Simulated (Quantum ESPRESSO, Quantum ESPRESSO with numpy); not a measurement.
## BAs: Seebeck coefficient, 300 K against p-type doping, fitted and tested on a withheld row

System: BAs, 2 B and 2 As in the cell, space group P6_3mc. Cell as run: a = 3.341, b = 3.341, c = 5.531 Å, angles 90.0, 90.0, 120.0°, 4 atoms. From the study “Carriers in BAs”.

Method: DFT LDA, scalar-relativistic, plane waves, GBRV ultrasoft pseudopotentials (Quantum ESPRESSO 7.5). Settings shared by all rows: cutoff 40 Ry. The order of the valleys is fragile: by their volume potentials in LDA the K valley drops below the M valley at a volume change of about -4.4 %. Semilocal functionals usually give gaps that are too small, and light masses that are too light along with them. Spin–orbit coupling is left out, which can shift and split bands of the heavier elements.

Mean of the diagonal.

Computed values, one withheld:

```tsv
p-type doping (cm⁻³)	Seebeck coefficient, 300 K (μV/K)
1.000e17	632.7
1.000e18	?
3.000e18	341.0
1.000e19	240.8
3.000e19	156.3
1.000e20	84.2
3.000e20	43.6
1.000e21	26.5
```

What Seebeck coefficient, 300 K should the row at p-type doping = 1.000e18 cm⁻³ hold? Fit a suitable law to the other rows.

**Law.** For a non-degenerate semiconductor the Seebeck coefficient moves by (k/e) ln 10 = 198 μV/K for each decade of carriers, a straight line in log10 n. Only rows with |S| over 200 μV/K (a picked bound, near the onset of degeneracy) and past any maximum of |S| are used. In symbols, S = c0 + c1 log10 n, with Seebeck coefficient, 300 K in μV/K.

**Fit.** Least squares on 3 rows: the means are 18.159 for log10 n and 404.833 for the value; the sums about the means are Sxx = 2.15169 and Sxy = -422.349. So c1 = Sxy/Sxx = -196.287 and c0 = 404.833 − c1 × 18.159 = 3969.21.

```tsv
p-type doping (cm⁻³)	log10 n	computed	fit	computed − fit
1.000e17	17	632.7	632.33	0.37
3.000e18	18.477	341.0	342.42	-1.42
1.000e19	19	240.8	239.76	1.04
```

The slope is -196 μV/K a decade, 99 % of the non-degenerate 198.

**Prediction.** At p-type doping = 1.000e18 cm⁻³, log10 n = 18, so the law predicts 436.04 μV/K. The computed value is 434.7 μV/K, 1.34 below the prediction (0.3 % of it). The row lies between fitted rows, so this is an interpolation.

Wall times in the study that this comes from, which may hold more runs than are used here (Quantum ESPRESSO's pw.x, LDA, BAs, 4 atoms, cutoff 40 Ry), all on 4 MPI ranks of Arm Neoverse V2, shared host:

| run | k-mesh | dense mesh | runs | wall time |
| --- | --- | --- | --- | --- |
| SCF | 6×6×4 | – | 1 | 2.9 s |
| cell relaxation | 9×9×4 | – | 1 | 21 s |
| SCF | 9×9×4 | – | 1 | 5.1 s |
| states at fixed density | 24×24×10 | 24×24×10 | 1 | 38 s |
| bands at fixed density | – | – | 2 | 8.4 to 17 s each |

Each time is that of one step. Some steps read the files of earlier runs, which need not all be listed here.

[Launcher and loader lines and one remark on files are left out of these logs.]

[Logs are printed without paths, hosts, clocks, repeated set-up lines and the standing remarks that a program may print on its own settings, such as how far it seeks lower states.]

[Hosts, paths, dates, database ids (printed as entryN), source tags and the programs' standing remarks are cut or masked in the printed files.]
